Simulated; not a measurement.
# Levels of theory for the phonons of TaSe2 (P6_3/mmc), part 2 of 2

Wanted: the same phonon run on TaSe2 (P6_3/mmc) at several levels of theory.

DFT PBEsol, scalar-relativistic, plane waves, PAW; PAW set soft_1 (the session's first sound run).

So far. Step 3 (Tight relaxation): The largest force component left is 0.68 meV/Å and the pressure is -0.001 GPa, within the tolerances set. The cell now holds 21.32 Å³/atom. Step 4 (Phonons at this level, level PBEsol, PAW; PAW set soft …): Acoustic zeros apart, the lowest mode solved is real, 20.9 cm⁻¹. The relaxed cell has a = 3.417, c = 12.651 Å (conventional setting).

## Step 5: Relaxation at the next level

LDA is the simplest rung. It overbinds, so a smaller cell is to be expected. The cell is relaxed at this level first, starting from the base cell; the level goes from PBEsol, PAW; PAW set soft_1 to LDA, PAW; PAW set soft_1.

This step: DFT LDA, scalar-relativistic, plane waves, PAW; PAW set soft_1.

input.yaml reads:

```yaml
crystal:
  lattice:
    - [3.4168759383, 0.0, 0.0]
    - [-1.7084379691, 2.9591013642, 0.0]
    - [0.0, 0.0, 12.6511924696]
  atoms:
    - { symbol: Ta, position: [0.0, 0.0, 0.25] }
    - { symbol: Ta, position: [0.0, 0.0, 0.75] }
    - { symbol: Se, position: [0.3333333333, 0.6666666667, 0.1179985061] }
    - { symbol: Se, position: [0.6666666667, 0.3333333333, 0.6179985061] }
    - { symbol: Se, position: [0.3333333333, 0.6666666667, 0.3820014939] }
    - { symbol: Se, position: [0.6666666667, 0.3333333333, 0.8820014939] }
kpoints:
  mp_grid: { grid: [12, 12, 4] }
hamiltonian:
  xc: lda
  pseudopotentials: { kind: paw, paw: { folder: soft_1 }, xc_functional: pbe }
scf:
  occupations: { method: methfessel_paxton, width: 0.2 }
output:
  forces: true
  stress: true
  eigenvalues: true
relax:
  adjacent_minimum: "off"
  f_tol: 0.001
  max_steps: 60
  cell: { stress_tol: 0.01 }
```

The run is started by

```sh
dft run input.yaml --threads 16 --pin off --max-ram 61440MiB --backend cuda --events-out ev --progress --plain --runs-dir out --max-vram 78GiB
```

Numbers of over 12 decimals in the logs are rounded to 6 here.

Output:

```text
[...]
Crystal: 6 atoms, lattice volume = 127.915 Å³
Basis set: ecut = 420 eV, 2467 PW (Γ)
Bands: 54, of which v1, the nominal top of the filled ones, is band 45 counted from 1 (44 counted from 0)
Symmetry: 24 space group operations
[...]
k-points: 57 of 576
[...]
cell:  # Å, volume = 121.8453 Å³
    - [3.392568, -2.8662141190548673e-11, 0.0]
    - [-1.696284, 2.938050, 0.0]
    - [0.0, 0.0, 12.224223]
  atoms:
    - { symbol: Ta, position: [0, 0, 0.250000] }
    - { symbol: Ta, position: [0, 0, 0.750000] }
    - { symbol: Se, position: [0.333333, 0.666667, 0.114271] }
    - { symbol: Se, position: [0.666667, 0.333333, 0.614271] }
    - { symbol: Se, position: [0.333333, 0.666667, 0.385729] }
    - { symbol: Se, position: [0.666667, 0.333333, 0.885729] }
[key lines of the parts left out:]
SCF converged after 7 iterations
Free energy (F): -40904.857094 eV
Fermi energy:    11.803822 eV
P = ⅓ Tr σ = -0.0015 GPa (-0.015 kbar)
```

Elapsed: 5.5 s, on 1 × NVIDIA GB200 with 16 threads of Arm Neoverse V2, shared host; peak memory 1 GiB.

The steps of the relaxation:

```
step  energy less that of the first step (eV)  largest force component (eV/Å)  pressure (GPa)  volume (Å³)
   1                                   0.0000                          0.2165           -2.69       127.91
   2                                   0.0247                          0.0956            3.84       116.64
   3                                  -0.0353                          0.0274           -0.47       123.66
   4                                  -0.0395                          0.0049            0.29       120.98
   5                                  -0.0402                          0.0019           -0.01       121.95
   6                                  -0.0402                          0.0002            0.00       121.85
   7                                  -0.0393                          0.0004            0.00       121.85
```

The log counts 1 steps on a newly chosen plane-wave basis, not all of them marked here; energy and pressure can jump at such steps. Relaxation step 2 was tried and not accepted.

The run keeps the 24 symmetry operations that it works with, so distortions that break them were not tested.

```
conventional cell, symmetrised  before   after  change
                         a (Å)   3.417   3.393  -0.7 %
                         b (Å)   3.417   3.393  -0.7 %
                         c (Å)  12.651  12.224  -3.4 %
              volume (Å³/atom)   21.32   20.31  -4.7 %
```

The atoms that moved most (Å, as changes of fractional coordinates times the final cell):

```
atom     dx     dy      dz  length
 Se4  0.000  0.000  -0.046   0.046
 Se5  0.000  0.000   0.046   0.046
 Se6  0.000  0.000   0.046   0.046
 Se3  0.000  0.000  -0.046   0.046
```

This step gave:

```
pressure        : -0.001464 GPa
volume per atom : 20.31 Å³
```

The volume is 20.31 Å³/atom, -4.7 % against the base level.

## Step 6: Phonons at this level, level LDA, PAW; PAW set soft 1

Phonons at this level's own cell.

input.yaml, the sections that differ from step 5:

```yaml
crystal:
  lattice:
    - [3.3925676007, 0.0, 0.0]
    - [-1.6962838003, 2.9380497263, 0.0]
    - [0.0, 0.0, 12.2242228968]
  atoms:
    - { symbol: Ta, position: [0.0, 0.0, 0.25] }
    - { symbol: Ta, position: [0.0, 0.0, 0.75] }
    - { symbol: Se, position: [0.3333333333, 0.6666666667, 0.1142705438] }
    - { symbol: Se, position: [0.6666666667, 0.3333333333, 0.6142705438] }
    - { symbol: Se, position: [0.3333333333, 0.6666666667, 0.3857294562] }
    - { symbol: Se, position: [0.6666666667, 0.3333333333, 0.8857294562] }
output:
  eigenvalues: true
phonons:
  method: dfpt
# kpoints, hamiltonian, scf: as in step 5
# relax: removed
```

Output:

```text
[...]
GPU FFT provider: cuFFT
GPU libraries: cuBLAS 13.8.1, cuFFT 12.4.0, cuSOLVER 12.3.2
[...]
Crystal: 6 atoms, lattice volume = 121.845 Å³
Basis set: ecut = 420 eV, 2393 PW (Γ), exchange–correlation on 48×48×180 points (8 copies of the dense FFT grid, shifted against one another)
Bands: 54, of which v1, the nominal top of the filled ones, is band 45 counted from 1 (44 counted from 0)
[...]
k-point 2: bands = [... 41 lower, 10.9211, 10.9211, 10.9211, 13.0060, 13.0060, 14.9592, 14.9592, 14.9592, ... 5 higher]
  k-point 163: bands = [... 41 lower, 9.0020, 10.2708, 10.2708, 11.9526, 11.9526, 14.5531, 14.5531, 15.3748, ... 5 higher]
[...]
ASR residual: 3.425e-5 → 0.000e0 eV/Å²; symmetrization residual: 2.292e-9 eV/Å²
  ASR residual per site (eV/Å²): 6.71e-6 6.71e-6 3.43e-5 3.43e-5 3.43e-5 3.43e-5
[...]
[key lines of the parts left out:]
SCF converged after 14 iterations
Free energy (F): -40904.857097 eV
Fermi energy:    11.803822 eV
```

The job ended after 5 s (1 × NVIDIA GB200 with 16 threads; peak memory 3.2 GiB).

Numbers from this step:

```yaml
sum_rule_residual_before_enforcement: 3.43e-5 eV/Å²
highest_optical_mode_at_the_zone_centre_no_lo_to_term: 272.1 cm⁻¹
lowest_optical_zone_centre_mode: 26.55 cm⁻¹
```

Patterns of degenerate modes are one choice out of their space. The modes at Γ (shares of kinetic energy by element, %):

```
mode  frequency (cm⁻¹)  symmetry  Ta %  Se %
   1               0.0  acoustic    53    47
   2               0.0  acoustic    53    47
   3               0.0  acoustic    53    47
   4              26.6       E2g    54    46
   5              26.6       E2g    54    46
   6              44.5       B1g    57    43
   7             138.1       E1g     0   100
   8             138.1       E1g     0   100
   9             140.5       E2u     0   100
  10             140.5       E2u     0   100
  11             208.3       E2g    46    54
  12             208.3       E2g    46    54
  13             212.2       E1u    47    53
  14             212.2       E1u    47    53
  15             229.0       B2u     0   100
  16             237.0       A1g     0   100
  17             248.3       A2u    47    53
  18             272.1       B1g    43    57
```

The highest optical mode at the zone centre (no LO-TO term) is 272.1 cm⁻¹, +5.5 cm⁻¹ against the base run, at a volume -4.7 % from the base. Acoustic zeros apart, the lowest mode solved is real, 26.6 cm⁻¹.

## Step 7: Outcome

```yaml
highest_optical_mode_at_the_zone_centre_no_lo_to_term_pbesol_paw_paw_set_soft_1: 267 cm⁻¹
highest_optical_mode_at_the_zone_centre_no_lo_to_term_lda_paw_paw_set_soft_1: 272 cm⁻¹
```

**Reading.** Across the rungs the highest optical mode at the zone centre (no LO-TO term) spans 267 cm⁻¹ (PBEsol, PAW; PAW set soft_1) to 272 cm⁻¹ (LDA, PAW; PAW set soft_1), a spread of 2.0 % of the base value, while the cell spans 20.31 (LDA, PAW; PAW set soft_1) to 21.32 Å³/atom (PBEsol, PAW; PAW set soft_1). The lowest optical mode at Γ spans 21 cm⁻¹ (PBEsol, PAW; PAW set soft_1) to 27 cm⁻¹ (LDA, PAW; PAW set soft_1). Magnetic starts were tried first and their moments did not last, so the runs shown are non-magnetic; if the real compound is magnetic, its cell and modes can differ much. With no gap, or one that is small against the smearing, the frequencies hang on the k mesh and the smearing, most of all near Kohn anomalies. Spin-orbit coupling is left out, which can matter for the heavy elements here. The PAW files were made for PBE and serve the other functionals too. These are harmonic frequencies at zero temperature: anharmonic shifts, linewidths and thermal expansion are left out.

Computed beside measured:

| quantity | measured | PBEsol, PAW; PAW set soft_1 | LDA, PAW; PAW set soft_1 |
| --- | --- | --- | --- |
| Raman mode, E2g(1), in-plane Ta-Se … (cm⁻¹) | 209 | 205 (-2.0 %) | 208 (-0.3 %) |
| Raman mode, A1g, out-of-plane Se … (cm⁻¹) | 236 | 233 (-1.2 %) | 237 (+0.4 %) |

Measured values from arxiv:1505.00748 (2015).

How well it matches: For the Raman mode, of the levels listed nearest comes LDA, PAW; PAW set soft_1 (-0.3 %, good agreement) and farthest PBEsol, PAW; PAW set soft_1 (-2.0 %, good agreement). For the Raman mode, of the levels listed nearest comes LDA, PAW; PAW set soft_1 (+0.4 %, good agreement) and farthest PBEsol, PAW; PAW set soft_1 (-1.2 %, good agreement). The grades are ours: good and fair within 3 and 7 % for the Raman mode. Zero-point motion and thermal expansion (measured at up to 300 K) are not in the computed Raman mode.

[Logs are printed without paths, hosts, clocks, repeated set-up lines and the standing remarks that a program may print on its own settings, such as how far it seeks lower states.]

[Hosts, paths, dates, database ids (printed as entryN), source tags and the programs' standing remarks are cut or masked in the printed files.]
